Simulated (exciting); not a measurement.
# O K-edge absorption of RbNO3, all-electron BSE, part 2 of 2

How far do the exchange and direct terms reshape the O K edge of RbNO3?

exciting sodium; X-ray absorption, core-level Bethe-Salpeter equation, exchange and statically screened direct term, Tamm-Dancoff, all-electron LAPW+lo LDA.

So far. Step 6 (Exchange alone): Maxima (height): 0.5 eV (0.69), 4.3 eV (0.31), 6.6 eV (0.51), 7.7 eV (0.59) and 10.3 eV (0.84); 2 lower ones aren't listed. Against the independent-particle run the r.m.s. difference is 5 %. Step 7 (Direct term alone): Maxima (height): -5.4 eV (1.01), -1.4 eV (1.10), 0.2 eV (0.73), 2.9 eV (0.63) and 9.7 eV (0.25); 1 lower ones aren't listed. Against the singlet run the r.m.s. difference is 8 %. The highest maximum lies at -1.4 eV (1.10), against -1.3 eV (1.00).

### Step 9. Ground state with other settings

Level of this step: all-electron LAPW+lo DFT, LDA, ZORA valence, Dirac core, self-consistent field (exciting).

In this try the input is made faulty on purpose, to show what that does.

Input file input.xml:

```
<input>
  <title>RbNO3</title>
  <structure speciespath="." autormt="false" epslat="1.0e-5">
    <crystal>
      <basevect>5.8204697606 3.3604497831 5.8323305589</basevect>
      <basevect>-5.8204697606 3.3604497831 5.8323305589</basevect>
      <basevect>0.0000000000 -6.7208995661 5.8323305589</basevect>
    </crystal>
    <species speciesfile="Rb.xml" rmt="1.770">
      <atom coord="0.5000000000 0.5000000000 0.5000000000"/>
    </species>
    <species speciesfile="O.xml" rmt="1.166">
      <atom coord="0.7934270000 0.2065730000 0.0000000000"/>
      <atom coord="0.2065730000 0.0000000000 0.7934270000"/>
      <atom coord="0.0000000000 0.7934270000 0.2065730000"/>
    </species>
    <species speciesfile="N.xml" rmt="1.166">
      <atom coord="0.0000000000 0.0000000000 0.0000000000"/>
    </species>
  </structure>
  <groundstate do="fromscratch" xctype="LDA_PW" ngridk="3 3 3" rgkmax="3.5" gmaxvr="14" nempty="8" swidth="0.001" maxscl="100" epsengy="1e-5"/>
</input>
```

Input file SPECIES.xml, added lines:

```
<lo l="L">  <!-- L = 0, 1, 2 -->
  <wf matchingOrder="0" trialEnergy="0.1500" searchE="false"/>
  <wf matchingOrder="1" trialEnergy="0.1500" searchE="false"/>
  <wf matchingOrder="0" trialEnergy="0.9000" searchE="false"/>
</lo>
```

Command:

```bash
$ OMP_NUM_THREADS=1 mpirun -n 4 exciting
```

Numbers of over 12 decimals in the logs are rounded to 6 here.

What it wrote:

```text
EXCITING SODIUM started
********************************************************************************
* Ground-state run starting from atomic densities                              *
********************************************************************************
+ Starting initialization                                                      +
[... lattice and species ...]
 Spin treatment                             :    spin-unpolarised
 Number of Bravais lattice symmetries       :      12
[...]
valence-band maximum at    1      0.0000  0.0000  0.0000
     conduction-band minimum at    6      0.3333  0.3333  0.3333
+ Self-consistent loop stopped                                                 +
 STATE.OUT is written
********************************************************************************
* Groundstate module stopped                                                   *
********************************************************************************
 Total time spent (seconds)                 :        53.77
| EXCITING SODIUM stopped                                                      =
[key lines of the parts left out:]
Total energy                               :     -3255.34886256
Fermi energy                               :         0.08187156
```

Run time: 56 s. Hardware: 4 MPI ranks of Intel Xeon at 2.70GHz, shared host.

Against the second ground state the total energy moves by 7431 meV an atom and the gap by 0.41 eV.

### Step 10. A changed run

In this try the input is made faulty on purpose, to show what that does.

Edit input.xml of step 9 so:

```diff
@@ -20,3 +20,20 @@
   </structure>
-  <groundstate do="fromscratch" xctype="LDA_PW" ngridk="3 3 3" rgkmax="3.5" gmaxvr="14" nempty="8" swidth="0.001" maxscl="100" epsengy="1e-5"/>
+  <groundstate do="skip" xctype="LDA_PW" ngridk="3 3 3" rgkmax="3.5" gmaxvr="14" nempty="8" swidth="0.001" maxscl="100" epsengy="1e-5"/>
+  <xs xstype="BSE" ngridk="3 3 3" ngridq="3 3 3" vkloff="0.097 0.273 0.493" rgkmax="3.5" nempty="44" gqmax="3" lmaxapwwf="5" lmaxemat="2" broad="0.01654" tevout="true">
+    <energywindow intv="18.312 19.929" points="439"/>
+    <screening screentype="full" nempty="70"/>
+    <BSE xas="true" xasspecies="2" xasatom="1" xasedge="K" bsetype="singlet" nstlxas="1 40"/>
+    <qpointset>
+      <qpoint>0 0 0</qpoint>
+    </qpointset>
+    <plan>
+      <doonly task="xsgeneigvec"/>
+      <doonly task="writepmatxs"/>
+      <doonly task="scrgeneigvec"/>
+      <doonly task="scrwritepmat"/>
+      <doonly task="screen"/>
+      <doonly task="scrcoulint"/>
+      <doonly task="exccoulint"/>
+    </plan>
+  </xs>
 </input>
```

Input file input.xml for the last start (plan only):

```
  <plan>
    <doonly task="bse"/>
  </plan>
```

Command:

```bash
$ OMP_NUM_THREADS=1 mpirun -n 4 exciting
$ OMP_NUM_THREADS=4 exciting
```

What it wrote:

```text
| EXCITING SODIUM started for task xsgeneigvec ( 301)                          =
One-shot GS runs for BSE calculations
One-shot GS runs for k+qmt/2 grids
Info(xsgeneigvec): Generating eigenvectors for Q-point      1
Info(xsgeneigvec): Generation of eigenvectors finished
| EXCITING SODIUM started for task writepmatxs ( 320)                          =
Info(writepmatxs): Momentum matrix elements finished
| EXCITING SODIUM started for task scrgeneigvec ( 401)                         =
One-shot GS runs for BSE calculations
One-shot GS runs for k+qmt/2 grids
[...]
Info(setup_bse_block): Setting up RR part of hamiltonian
Info(setup_bse_block): Singlet spin state
Info(bse): Diagonalizing RR Hamiltonian (TDA)
Info(bse): Invoking Lapack routine ZHEEVR
      2160 eigen solutions found in the interval:
         i1=       1 i2=    2160
Info(bse): Writing excition energies and oscillator strengths to text file.
Info(makespectrum_dist): Making spectrum using formula for coupling with time reversed AR basis.
Info(makespectrum_dist): Using formalism for vanishing momentum transfer.
Info(writederived): Writing quantities derived from the macroscopic dielectric function.
Info(bselauncher): Spectrum finished for iqmt=  1
Info(bselauncher): All done for BSE type singlet
```

Elapsed: 13 min, on 4 MPI ranks.

Wall time by task: xsgeneigvec 8.6 s, writepmatxs 9.1 s, scrgeneigvec 6.7 s, scrwritepmat 8.7 s, screen 91 s, scrcoulint 2.4 min, exccoulint 7.9 min, bse 15 s.

The input has a fault: the basis cutoff rgkmax is far too low. The spectrum differs from the singlet run by 66 % r.m.s. The highest maximum lies at 0.7 eV (0.89), against -1.3 eV (1.00). The first bright state moves from -5.37 to 0.71 eV. The lowest bare transition of this run lies at 5.32 eV, against 0.00. A small basis shifts bands and core levels against each other.

```
E (eV)  first run  this run
  -6.0       0.35      0.01
  -5.0       0.61      0.01
  -4.0       0.14      0.02
  -3.0       0.13      0.02
  -2.0       0.38      0.04
  -1.0       0.91      0.07
   0.0       0.65      0.27
   1.0       0.53      0.65
   2.0       0.42      0.19
   3.0       0.64      0.50
   4.0       0.55      0.47
   5.0       0.54      0.58
   6.0       0.37      0.41
   7.0       0.24      0.32
   8.0       0.23      0.39
   9.0       0.23      0.39
  10.0       0.25      0.35
  11.0       0.23      0.44
  12.0       0.17      0.54
  13.0       0.14      0.32
  14.0       0.15      0.32
  15.0       0.14      0.27
  16.0       0.16      0.26
  17.0       0.15      0.19
  18.0       0.14      0.16
  19.0       0.18      0.15
  20.0       0.14      0.14
  21.0       0.11      0.16
  22.0       0.10      0.16
```

### Step 11. From independent particles to the full kernel

```
      level  curve passes 0.15 (eV)  highest maximum (eV)  its height
         IP                    -0.5                  10.2        0.84
        RPA                    -0.4                  10.3        0.84
direct only                    -6.5                  -1.4        1.10
    singlet                    -6.4                  -1.3        1.00
```

```
E (eV)    IP   RPA  direct only  singlet
  -9.0  0.00  0.00         0.02     0.02
  -8.0  0.01  0.01         0.04     0.04
  -7.0  0.01  0.01         0.09     0.08
  -6.0  0.01  0.01         0.41     0.35
  -5.0  0.01  0.01         0.53     0.61
  -4.0  0.01  0.01         0.14     0.14
  -3.0  0.02  0.02         0.14     0.13
  -2.0  0.03  0.03         0.47     0.38
  -1.0  0.08  0.07         0.89     0.91
   0.0  0.41  0.36         0.65     0.65
   1.0  0.34  0.37         0.52     0.53
   2.0  0.12  0.12         0.42     0.42
   3.0  0.17  0.16         0.63     0.64
   4.0  0.31  0.29         0.54     0.55
   5.0  0.31  0.29         0.52     0.54
   6.0  0.46  0.42         0.35     0.37
   7.0  0.51  0.49         0.23     0.24
   8.0  0.55  0.55         0.23     0.23
   9.0  0.50  0.48         0.23     0.23
  10.0  0.81  0.79         0.24     0.25
  11.0  0.65  0.68         0.22     0.23
  12.0  0.53  0.56         0.17     0.17
  13.0  0.43  0.44         0.14     0.14
  14.0  0.38  0.40         0.15     0.15
  15.0  0.28  0.29         0.14     0.14
  16.0  0.25  0.26         0.16     0.16
  17.0  0.23  0.24         0.15     0.15
  18.0  0.25  0.25         0.14     0.14
  19.0  0.21  0.21         0.17     0.18
  20.0  0.24  0.25         0.14     0.14
  21.0  0.28  0.29         0.11     0.11
  22.0  0.25  0.25         0.09     0.10
```

### Step 12. Outcome

| Quantity | Value |
| --- | --- |
| absorber and edge | O K, atom 2 |
| surroundings | 1 N at 1.27 Å (terminal, site symmetry 2) |
| first bright state | -5.37 eV from the Kohn–Sham onset, on this mesh |
| highest maximum | -1.3 eV |
| cost of the BSE run | 33 min on 4 MPI ranks of Intel Xeon at 2.70GHz, shared host; the last task ran on as many threads |

In words: Is a core exciton bound? Yes on this mesh: the first bright state (over 5 % of the brightest) lies at -5.37 eV from the Kohn–Sham onset; weaker or dark states reach down to -5.44 eV. Changing the half width (eV) from 0.45 to 1.35 alters the spectrum by 31 % r.m.s. Exchange alone changes the independent-particle spectrum by 5 % r.m.s. Leaving exchange out of the full kernel changes the spectrum by 8 % r.m.s. Binding energies aren't converged on 27 k points, and fine structure above the first lines is partly noise of the mesh. Exchange and the short-range direct term aren't converged in the kernel cutoff. The zero comes from the shifted mesh, which comes near the band minimum without meeting it. The Kohn–Sham onset, 504 eV, is no photon energy: the scale needs a rigid shift. Bands and screening come from semilocal DFT, whose small gap overscreens. Vibrations and energy-dependent lifetimes are left out. The structure is a Materials Project entry, computed there, and may be a hypothetical form.

[Banner, clock and machine lines of the logs are left out without a mark of their own.]

[Logs are printed without paths, hosts, clocks, repeated set-up lines and the standing remarks that a program may print on its own settings, such as how far it seeks lower states.]

[Hosts, paths, dates, database ids (printed as entryN), source tags and the programs' standing remarks are cut or masked in the printed files.]
